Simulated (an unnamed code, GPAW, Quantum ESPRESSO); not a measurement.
**The valence band of ZnO as photoemission sees it**

Aim: the valence spectrum of ZnO from He I to hard X-rays, and which orbitals make each feature.

What experiments report for this system:
- Band energy, near-band-edge free-exciton emission peak: 3.34 eV (photoluminescence, 325 nm excitation; undoped bulk ZnO reference; 300 K; room-temperature free-exciton emission peak, not the band gap; undoped reference sample, not shown to be a bulk crystal). “Structural and Optical Characteristics of Highly UV-Blue Luminescent ZnNiO Nanoparticles Prepared by Sol–Gel Method”, 2020, pmc:7079612.
- Band energy, Zn 3d peak, binding energy below the Fermi level (EF from Au foil, some ambiguity as sample is insulating): 11 eV (valence-band photoemission; sintered polycrystalline bulk, scraped in situ; similar spectrum for 10% Co doping; 300 K; Fermi-level reference ambiguous because sample is insulating; one value quoted jointly for ZnO and Zn0.9Co0.1O; semicore photoemission peak). “Electronic structures of Zn1-xCoxO using photoemission and x-ray absorption spectroscopy”, 2003, arxiv:cond-mat/0307524.
- Band energy, valence band maximum binding energy from linear extrapolation of XPS edge: 3.2 eV (XPS valence band; commercial powder drop-cast on glass; linear extrapolation of XPS edge; depends on Fermi level position and C 1s charge calibration). “XPS valence band observable light-responsive system for photocatalytic acid Red114 dye decomposition using a ZnO–Cu2O heterojunction”, 2024, pmc:11108845.

Calculated with the unnamed code, Quantum ESPRESSO 7.5 and GPAW 26.7.0; DFT, LDA, plane-wave PAW, default files, scalar-relativistic, in the first sound run; inputs show where later runs differ.

## (1) Set-up

It takes space group P6_3mc (No. 186, hexagonal). The conventional cell has a = 3.249 Å, b = 3.249 Å, c = 5.206 Å, α = 90.00°, β = 90.00°, γ = 120.00°. Nearest to Zn lie 4 O at 1.97 to 1.98 Å. Nearest to O lie 4 Zn at 1.97 to 1.98 Å. Farther neighbours and most contacts between anions are not listed.

## (2) The base run

First the ground state, then the DOS by atom and shell, which the cross sections turn into spectra. The DOS is taken on a denser mesh than the density.

Contents of input.yaml:

```yaml
crystal:
  lattice:
    - [3.249308, 0.0, 0.0]
    - [-1.624654, 2.8139832727, 0.0]
    - [0.0, 0.0, 5.205709]
  atoms:
    - { symbol: Zn, position: [0.6666666667, 0.3333333333, 0.0] }
    - { symbol: Zn, position: [0.3333333333, 0.6666666667, 0.5] }
    - { symbol: O, position: [0.3333333333, 0.6666666667, 0.87901] }
    - { symbol: O, position: [0.6666666667, 0.3333333333, 0.37901] }
kpoints:
  mp_grid: { grid: [12, 12, 6] }
  band_path:
    path:
      - [[0.0, 0.0, 0.0], [0.5, 0.0, 0.0], [0.333333, 0.333333, 0.0], [0.0, 0.0, 0.0], [0.0, 0.0, 0.5], [0.5, 0.0, 0.5], [0.333333, 0.333333, 0.5], [0.0, 0.0, 0.5]]
      - [[0.5, 0.0, 0.5], [0.5, 0.0, 0.0]]
      - [[0.333333, 0.333333, 0.5], [0.333333, 0.333333, 0.0]]
    npoints: 10
scf:
  occupations: { method: fermi_dirac, width: 0.02 }
  n_extra_bands: 12
hamiltonian:
  xc: lda
  pseudopotentials: { kind: paw }
output:
  forces: true
  stress: true
  dos:
    projected: true
    de: 0.05
    e_range: [-28, 12]
    nscf_kmesh: { grid: [18, 18, 10] }
  fatbands: true
  write_density: true
  write_potential: true
  elf: true
  volumetric_format: npy
```

Run with:

```
dft run input.yaml --threads 4 --pin off --max-ram 8192MiB --backend cpu --events-out ev --progress --plain --runs-dir out
```

Numbers of over 12 decimals in the logs are rounded to 6 here.

Log:

```text
scf.n_extra_bands = 12 over 18 filled bands (N_el = 36.0): the run solves 30 bands
Engine: dft, aarch64-unknown-linux-gnu
Pseudopotentials: kind: paw
Pseudopotential: Zn, paw, valence charge 12, recommended cutoff 420 eV (normal), Zn.paw
Pseudopotential: O, paw, valence charge 6, recommended cutoff 420 eV (normal), O.paw
Functional definition: SPW92
  exchange = slater_x
  correlation = pw_c
Crystal: 4 atoms, lattice volume = 47.598 Å³
Basis set: ecut = 420 eV, 941 PW (Γ)
Bands: 30, of which v1, the nominal top of the filled ones, is band 18 counted from 1 (17 counted from 0)
Symmetry: 12 space group operations
Space group: P63mc (ITA 186), of the structure as read, at distance tolerance 3.6e-5 Å
k-points: 76 of 864 (time reversal used)
Non-local potential: Zn, projectors of the file, l = 0: 2, l = 1: 2, l = 2: 3, l = 3: 1
Non-local potential: O, projectors of the file, l = 0: 2, l = 1: 2, l = 2: 1
PAW form: soft (Blöchl's): semilocal exchange-correlation on the pseudo side does not see the compensation charge
PAW frozen core: Zn, regenerated for the run's functional, and the local potential with it (the file was generated under x = pbe(κ = 0.804, μ = 0.219515), c = pbe(β = 0.066725))
PAW frozen core: O, regenerated for the run's functional, and the local potential with it (the file was generated under x = pbe(κ = 0.804, μ = 0.219515), c = pbe(β = 0.066725))
PAW one-centre angular grid: Zn, 590 points (default); XC on 64 Gauss nodes
PAW one-centre angular grid: O, 110 points (default); XC on 64 Gauss nodes
Initial density: superposition of atomic densities (neutral atoms: chi_scale 0, normalization atom), corrected by the library's trained network
Initial wavefunctions: pseudopotential atomic-orbital guess
Functional: x = slater, c = lda
SCF iter   1: F=—  HF=-7603.923566 eV  |F-HF|=—  |Δ(HF+E_count)|=         —  Δρ=1.87e-2  dr2=1.43e-1  ethr=1.77e-3  ⟨swp⟩=6.0  Hψ=10800  notcnv=0  defer=20
preconditioner: auto → Resta (q_TF=auto, 2.604 Å⁻¹)  ε∞=4.2  [insulator: Δε(μ)=0.553 eV  Ē_g=17.986 eV  σ=0.020 eV  W_gap=1.00  n_scr=22 (ndim 8)  ℏωp=32.3 eV  f_vac=0.035  D(μ)=0.00/eV (n_scr^D=0)  ε∞_Penn≈4.2]
SCF iter   2: F=—  HF=-7603.887167 eV  |F-HF|=—  |Δ(HF+E_count)|=   3.64e-2  Δρ=4.41e-3  dr2=2.89e-3  ethr=3.98e-4  ⟨swp⟩=2.9  Hψ=4784  notcnv=0  defer=328
SCF iter   3: F=—  HF=-7603.886260 eV  |F-HF|=—  |Δ(HF+E_count)|=   9.08e-4  Δρ=1.96e-3  dr2=9.92e-4  ethr=8.03e-6  ⟨swp⟩=2.1  Hψ=3835  notcnv=0  defer=328
SCF iter   4: F=—  HF=-7603.885935 eV  |F-HF|=—  |Δ(HF+E_count)|=   3.24e-4  Δρ=5.88e-4  dr2=8.77e-5  ethr=2.76e-6  ⟨swp⟩=1.0  Hψ=1952  notcnv=0  defer=328
SCF iter   5: F=—  HF=-7603.885905 eV  |F-HF|=—  |Δ(HF+E_count)|=   2.99e-5  Δρ=1.47e-4  dr2=7.60e-6  ethr=2.43e-7  ⟨swp⟩=2.1  Hψ=3059  notcnv=0  defer=328
SCF iter   6: F=—  HF=-7603.885905 eV  |F-HF|=—  |Δ(HF+E_count)|=   4.03e-7  Δρ=2.24e-5  dr2=2.59e-7  ethr=2.11e-8  ⟨swp⟩=2.3  Hψ=3130  notcnv=0  defer=328
SCF iter   7: F=-7603.885905 eV  HF=-7603.885905 eV  |F-HF|=1.27e-8  |Δ(HF+E_count)|=   4.19e-8  Δρ=5.88e-6  dr2=1.67e-8  ethr=2.78e-10  ⟨swp⟩=11.2  Hψ=14061  notcnv=0
SCF 1 converged in 7 iterations: F = -7603.885905 eV  dr2 = 1.67e-8
  greatest PAW one-centre occupation: 0.987 electrons in one spin orbital (limit 2), on the Zn atom at site 0 (counted from 0), in its partial waves of l = 2
NSCF: frozen V_eff on 93 k-points
NSCF: frozen V_eff on 222 k-points
SCF converged after 7 iterations
Free energy (F): -7603.885905 eV
Harris-Foulkes:  -7603.885905 eV  (|F-HF|=1.27e-8)
Internal energy: -7603.885905 eV  (E = F + TS)
E sigma→0 (E₀):  -7603.885905 eV
Fermi energy:    7.145283 eV
--- Per-component energies (eV) ---
  E_band       = 48.672338
  E_kinetic    = 609.295434
  E_local      = -4008.062132  (includes V_loc(G=0)·N_el)
  E_nonlocal   = 1343.909184
  E_hartree    = 1638.572336
  E_xc         = -413.441684
  E_vxc        = -290.332331  (∫ρ·V_xc dr)
  E_paw        = -3814.876773  (= ΣΔE_a)
  E_vpaw       = -883.292092  (= ΣTr[D̂ρ^β])
  E_aug_tail   = 0.004350  (compensation charges beyond the density's cutoff)
  E_ewald      = -2962.594745
  E_core_change = 3.308126  (= ΣΔE_core)
  E_smearing   = -0.000000  (= −TS)
  E_closure    = -0.000000  (closes the sum)
  Σ components = -7603.885905   (vs F -7603.885905, Δ=0.00e0)
--- Forces (eV/Å), atoms counted from 1 ---
  atom   1  Zn     0.00000000     0.00000000    -0.05145992
  atom   2  Zn     0.00000000    -0.00000000    -0.05145992
  atom   3  O     -0.00000000     0.00000000     0.05141840
  atom   4  O      0.00000000    -0.00000000     0.05141840
  max |Σ_I F_I| component: 8.30e-5 eV/Å
--- Stress (GPa, compression-positive) ---
       -7.650662      -0.000000      -0.000000
        0.000000      -7.650662      -0.000000
       -0.000000      -0.000000      -5.914020
  P = ⅓ Tr σ = -7.0718 GPa (-70.718 kbar)
--- Band table (eV; the first three rows and the last of 76) ---
  k-point 0: bands = [... 14 lower, 5.9481, 6.6944, 6.7671, 6.7671, 7.5026, 11.8506, 14.8873, 19.4318, ... 8 higher]
  k-point 1: bands = [... 14 lower, 6.0039, 6.1226, 6.7126, 6.7126, 8.1593, 11.6291, 15.0853, 19.4360, ... 8 higher]
  k-point 2: bands = [... 14 lower, 6.1562, 6.1562, 6.5659, 6.5659, 9.1547, 11.0227, 15.6834, 18.1185, ... 8 higher]
  k-point 75: bands = [... 14 lower, 4.0438, 4.0438, 5.5314, 5.5314, 14.6229, 14.6229, 14.6576, 14.6576, ... 8 higher]
```

Run time: 11 s. Hardware: 4 threads of Arm Neoverse V2, shared host; peak memory 0.44 GiB.

Numbers from this step:

```yaml
free_energy: -7603.8859 eV
fermi_energy: 7.145 eV
symmetry_operations: 12
pressure: -7.072 GPa
gap_on_the_k_mesh: 0.7355 eV
zero_of_energy: valence-band maximum
share_of_occupied_states_in_no_projected_shell: 0.0097 of the occupied states in the window
gap_on_the_path: 0.7355 eV
least_direct_gap_on_the_path: 0.7355 eV
valence_top_on_path: 0 eV
```

Electronic bands along the path, in eV, zero at the valence-band maximum; v1 is the highest filled band, c1 the lowest empty one:

```csv
point,v4,v3,v2,v1,c1,c2
Γ,-0.82,-0.07,0.00,0.00,0.74,5.08
halfway,-1.73,-1.53,-0.51,-0.39,3.19,6.89
M,-2.87,-2.30,-1.30,-0.83,5.67,6.72
halfway,-3.21,-2.42,-1.55,-1.21,6.35,7.32
K,-3.56,-1.94,-1.94,-1.73,7.53,7.56
halfway,-2.33,-1.73,-0.66,-0.62,3.76,7.28
Γ,-0.82,-0.07,0.00,0.00,0.74,5.08
halfway,-0.70,-0.70,-0.12,-0.12,1.88,4.60
A,-0.41,-0.41,-0.41,-0.41,3.39,3.39
halfway,-1.32,-1.32,-0.94,-0.94,4.69,4.69
L,-1.52,-1.52,-1.37,-1.37,5.59,5.59
halfway,-2.15,-2.15,-1.27,-1.27,6.36,6.36
H,-2.72,-2.72,-1.24,-1.24,7.86,7.86
halfway,-1.41,-1.41,-1.22,-1.22,5.08,5.08
A,-0.41,-0.41,-0.41,-0.41,3.39,3.39
jump to L,-1.52,-1.52,-1.37,-1.37,5.59,5.59
halfway,-2.26,-2.06,-1.14,-1.03,5.38,6.37
M,-2.87,-2.30,-1.30,-0.83,5.67,6.72
jump to H,-2.72,-2.72,-1.24,-1.24,7.86,7.86
halfway,-3.45,-2.03,-1.58,-1.58,7.65,7.65
K,-3.56,-1.94,-1.94,-1.73,7.53,7.56
```

Of the projections kept (Zn s, Zn d, O s, O p, not projected), the largest for each band there; the rest of the weight can lie on other orbitals:

```csv
point,v4,v3,v2,v1,c1,c2
Γ,O p 0.75,O p 0.76,O p 0.75,O p 0.75,Zn s 0.67,Zn s 0.57
M,O p 0.59,O p 0.75,O p 0.68,O p 0.76,Zn s 0.63,not projected 0.93
K,Zn d 0.58,O p 0.66,O p 0.66,O p 0.69,not projected 0.97,Zn s 0.68
Γ,O p 0.75,O p 0.76,O p 0.75,O p 0.75,Zn s 0.67,Zn s 0.57
A,O p 0.75,O p 0.75,O p 0.75,O p 0.75,Zn s 0.58,Zn s 0.58
L,O p 0.74,O p 0.74,O p 0.73,O p 0.73,not projected 0.74,not projected 0.74
```

The DOS has structure finer than the step of the table below, so its rows give means over 2 eV, whole bins alone (the curve runs from -19.3 to 12.3 eV). Peaks (eV: height): total -16.9: 12.0, -6.0: 10.5, -5.5: 17.4, -4.5: 21.6; Zn 3d -5.5: 12.4, -4.5: 21.4; O 2p -6.0: 3.95, -5.5: 4.73, -1.2: 4.14, 8.4: 0.965; Zn 4s -17.1: 0.603, -6.1: 1.04, 5.4: 0.629, 8.4: 2.52; Zn 4p* 7.5: 1.24, 8.4: 2.51, 10.5: 2.04, 12.2: 2.02.

* holds the states left over by the projection beside any projected weight of its own. The DOS by E, zero at the valence-band maximum; means over each step; values in states/eV/cell:

```csv
E (eV),total,Zn 3d,O 2p,Zn 4s,Zn 4p*,O 2s
-18,1.06,0.0228,0.00116,0.150,0,0.883
-16,0.941,0.0342,6.6e-4,0.0274,0,0.874
-14,0,0,0,0,0,0
-12,0,0,0,0,0,0
-10,0,0,0,0,0,0
-8,0,0,0,0,0,0
-6,5.79,3.75,1.79,0.221,0.0252,0.00766
-4,5.75,4.93,0.601,0.137,0.0285,0.0542
-2,3.33,0.970,2.14,0.0748,0.101,0.0433
0,1.13,0.271,0.836,0.00504,0.0203,0.00291
2,0.108,0.00145,0.0271,0.0575,0.00219,0.0194
4,0.468,0.00160,0.102,0.267,0.0452,0.0513
6,1.10,0.00419,0.144,0.474,0.435,0.0425
8,1.91,0.00632,0.216,0.489,1.19,0.0106
10,1.24,0.00316,0.0483,0.0554,1.13,0.00238
```

Simulated valence spectra by photon energy, shown to 13 eV, since a deeper line would dwarf them at some energies; the 100 % can be that line's tail at the edge; this run's widths, added to any smearing of the DOS itself: Gaussian 0.15 eV, Lorentzian 0.2 eV. Intensity against binding energy, zero at the valence-band maximum; values in % of the maximum within 13 eV:

```csv
binding energy (eV),21.2 eV,100 eV,1486.7 eV,5414.7 eV
-1.0,1.26,0.444,0.274,0.356
-0.5,2.34,0.743,0.420,0.530
0.0,10.1,2.74,1.27,1.44
0.5,41.8,10.8,4.72,5.31
1.0,83.6,21.7,9.64,11.5
1.5,68.0,18.5,8.96,12.2
2.0,54.2,16.1,8.82,13.6
2.5,39.9,14.1,9.11,15.2
3.0,27.6,13.0,10.1,17.1
3.5,31.5,20.0,17.1,28.3
4.0,22.3,28.2,26.9,34.2
4.5,35.4,95.9,95.8,95.6
5.0,44.7,39.8,35.2,39.7
5.5,99.0,73.3,62.0,68.6
6.0,77.9,42.1,33.9,58.3
6.5,8.09,4.88,4.04,6.28
7.0,2.56,1.73,1.47,2.06
7.5,1.37,0.971,0.834,1.14
8.0,0.886,0.641,0.555,0.765
8.5,0.630,0.462,0.403,0.569
9.0,0.477,0.352,0.311,0.455
9.5,0.376,0.280,0.251,0.385
10.0,0.305,0.230,0.210,0.342
10.5,0.254,0.194,0.181,0.318
11.0,0.215,0.168,0.161,0.309
11.5,-,0.149,0.148,0.312
12.0,-,0.135,0.141,0.329
12.5,-,0.126,0.140,0.363
```

Maxima picked by a test of local sharpness, so broad peaks and shoulders can be missing; peaks within 0.45 eV of a curve's cut are left out. Valence peaks, by row:

```csv
photon energy (eV),binding energy (eV),height (% of the maximum within 13 eV),main shell,its share (%)
21.2,5.965,79.75,O 2p,88.46
21.2,5.465,100,O 2p,82.59
21.2,4.415,36.82,Zn 3d,75.6
21.2,3.765,31.91,O 2p,81.29
21.2,3.515,31.62,O 2p,85.79
21.2,1.165,90.47,O 2p,96.92
100,16.96,27.47,O 2s,93.87
100,5.465,74.24,Zn 3d,81.37
100,4.465,100,Zn 3d,98.4
100,2.065,16.25,O 2p,52.6
100,1.165,23.65,O 2p,61.48
1487,16.96,55.05,O 2s,94.84
1487,5.465,62.9,Zn 3d,96.89
1487,4.465,100,Zn 3d,99.25
1487,2.315,9.35,Zn 3d,83.41
1487,1.165,10.64,Zn 3d,85.09
5415,16.96,247.7,O 2s,93.16
5415,5.965,59.2,Zn 3d,51.29
5415,5.465,69.14,Zn 3d,84.33
5415,4.465,100,Zn 3d,94.97
5415,3.815,35.6,Zn 3d,57.77
5415,1.215,13.12,Zn 3d,65.85
```

The intensity has structure finer than the step of the table below, so its rows give means over 1 eV, whole bins alone (the curve runs from -19.3 to 1.41 eV). Peaks (eV: height): Zn L-alpha -4.5: 99.6; O K -5.5: 93.1, -1.2: 99.4; O K, E along x -5.5: 95.0, -1.1: 88.2; O K, E along y -5.5: 95.0, -1.1: 88.2; O K, E along z -5.4: 90.2, -1.2: 123.

Shapes are the site's partial DOS without matrix elements, which overweights lines from ligand s bands. Intensity against emission energy less the core level's binding energy, zero at the valence-band maximum; means over each step; values in % of the unpolarised maximum:

```csv
emission energy less the core level's binding energy (eV),Zn L-alpha,O K,"O K, E along x","O K, E along y","O K, E along z"
-18,0.364,0.0512,0.0505,0.0505,0.0524
-17,1.11,0.134,0.130,0.130,0.143
-16,0.424,0.0561,0.0561,0.0561,0.0561
-15,0.304,0.0630,0.0630,0.0630,0.0630
-14,0.340,0.0760,0.0760,0.0760,0.0760
-13,0.415,0.0944,0.0944,0.0944,0.0944
-12,0.533,0.121,0.121,0.121,0.121
-11,0.720,0.162,0.162,0.162,0.162
-10,1.04,0.230,0.230,0.230,0.231
-9,1.64,0.363,0.362,0.362,0.364
-8,3.06,0.695,0.692,0.692,0.700
-7,8.75,2.64,2.60,2.60,2.70
-6,46.8,60.4,60.1,60.1,60.8
-5,80.5,45.9,46.1,46.1,45.5
-4,64.8,19.6,19.3,19.3,20.1
-3,21.8,31.9,32.7,32.7,30.1
-2,14.6,59.5,63.0,63.0,52.4
-1,12.2,81.4,76.5,76.5,91.2
0,4.41,16.7,17.3,17.3,15.3
```

Sums over each group's atoms; left-over states aren't shared out by site. Site centres, by row:

```csv
group,element,shell,occupied states,centre of occupied part (eV),centre up to the window's top (eV)
Zn1,Zn,4s,1.229,-8.169,1.919
Zn1,Zn,3d,19.95,-4.506,-4.484
O3,O,2s,3.729,-16.25,-14.9
O3,O,2p,10.73,-3.1,-2.152
```

Shapes are the site's partial DOS without matrix elements, which overweights lines from ligand s bands. Emission peaks, by row:

```csv
line,energy (eV),height (%)
Zn L-alpha,-5.365,77.78
Zn L-alpha,-4.465,100
O K,-5.465,93.35
O K,-3.515,30.91
O K,-1.165,100
"O K, E along x",-5.515,95.03
"O K, E along x",-3.515,32.68
"O K, E along x",-1.115,88.35
"O K, E along y",-5.515,95.03
"O K, E along y",-3.515,32.68
"O K, E along y",-1.115,88.35
"O K, E along z",-5.915,82.62
"O K, E along z",-5.415,90.69
"O K, E along z",-3.515,27.36
"O K, E along z",-2.115,49.25
"O K, E along z",-1.165,123.9
```

The broadened DOS, unweighted empty DOS by E, zero at the valence-band maximum; read off at these points:

E (eV), broadened DOS, unweighted empty DOS (states/eV/cell) and a bar:
```
     0.00       0.00 
     0.50       0.00 
     1.00       0.01 
     1.50       0.05 
     2.00       0.10 #
     2.50       0.16 #
     3.00       0.24 ##
     3.50       0.33 ###
     4.00       0.44 ####
     4.50       0.60 #####
     5.00       0.85 ########
     5.50       1.17 ##########
     6.00       1.10 ##########
     6.50       1.08 ##########
     7.00       1.11 ##########
     7.50       1.09 ##########
     8.00       1.85 ################
     8.50       3.38 ##############################
     9.00       1.29 ###########
     9.50       0.84 #######
    10.00       0.98 #########
    10.50       1.75 ################
    10.66       1.86 ################
    11.00       1.67 ###############
    11.50       1.48 #############
```

Valence density in the ac plane at fractional y = 0.333, with atoms of Zn and O within 0.2 Å of it. It is the smooth field of the valence electrons, not physical close to the nuclei.

Ten steps, logarithmic in the rise over the least value, from '_' (0 e/Å³) to '@' (40 e/Å³):
```
................--++##@@%%##==::..
................::--++****++--::..
..................::--------::....
__..........____......::::....____
____......____________....________
__________________________________
__________________________________
__________________________________
__________________________________
__________________________________
__________________________________
____......________..........______
__..........__......::::::::....__
................::::--====--::....
................::==++++++==--::..
..__________..::--==++****++==::..
..__________..::--==++****++==::..
____________....--==++**++++==::..
______________..::--==++====--::..
________________..::------::::..__
________________....::::::....____
__________________............____
________________....::::::....____
________________..::--------::..__
______________..::--++****++--::..
______________..--++##@@%%##==::..
____________....--**%%@@@@##++::..
```
Columns run along a (3.2 Å), rows up along c (5.2 Å). Atoms in or near the plane, at fractional coordinates: Zn at (0.67, 0.00), O at (0.67, 0.38).

[end of part 1 of 9]

[Logs are printed without paths, hosts, clocks, repeated set-up lines and the standing remarks that a program may print on its own settings, such as how far it seeks lower states.]

[Hosts, paths, dates, database ids (printed as entryN), source tags and the programs' standing remarks are cut or masked in the printed files.]

[Maps of the electrostatic potential energy from the unnamed code leave out the sawtooth potential of an applied field or a dipole correction, so their vacuum need not be flat; work functions include it.]

[Peak lists hold at most the 14 tallest peaks of each spectrum; further lines can be left out.]
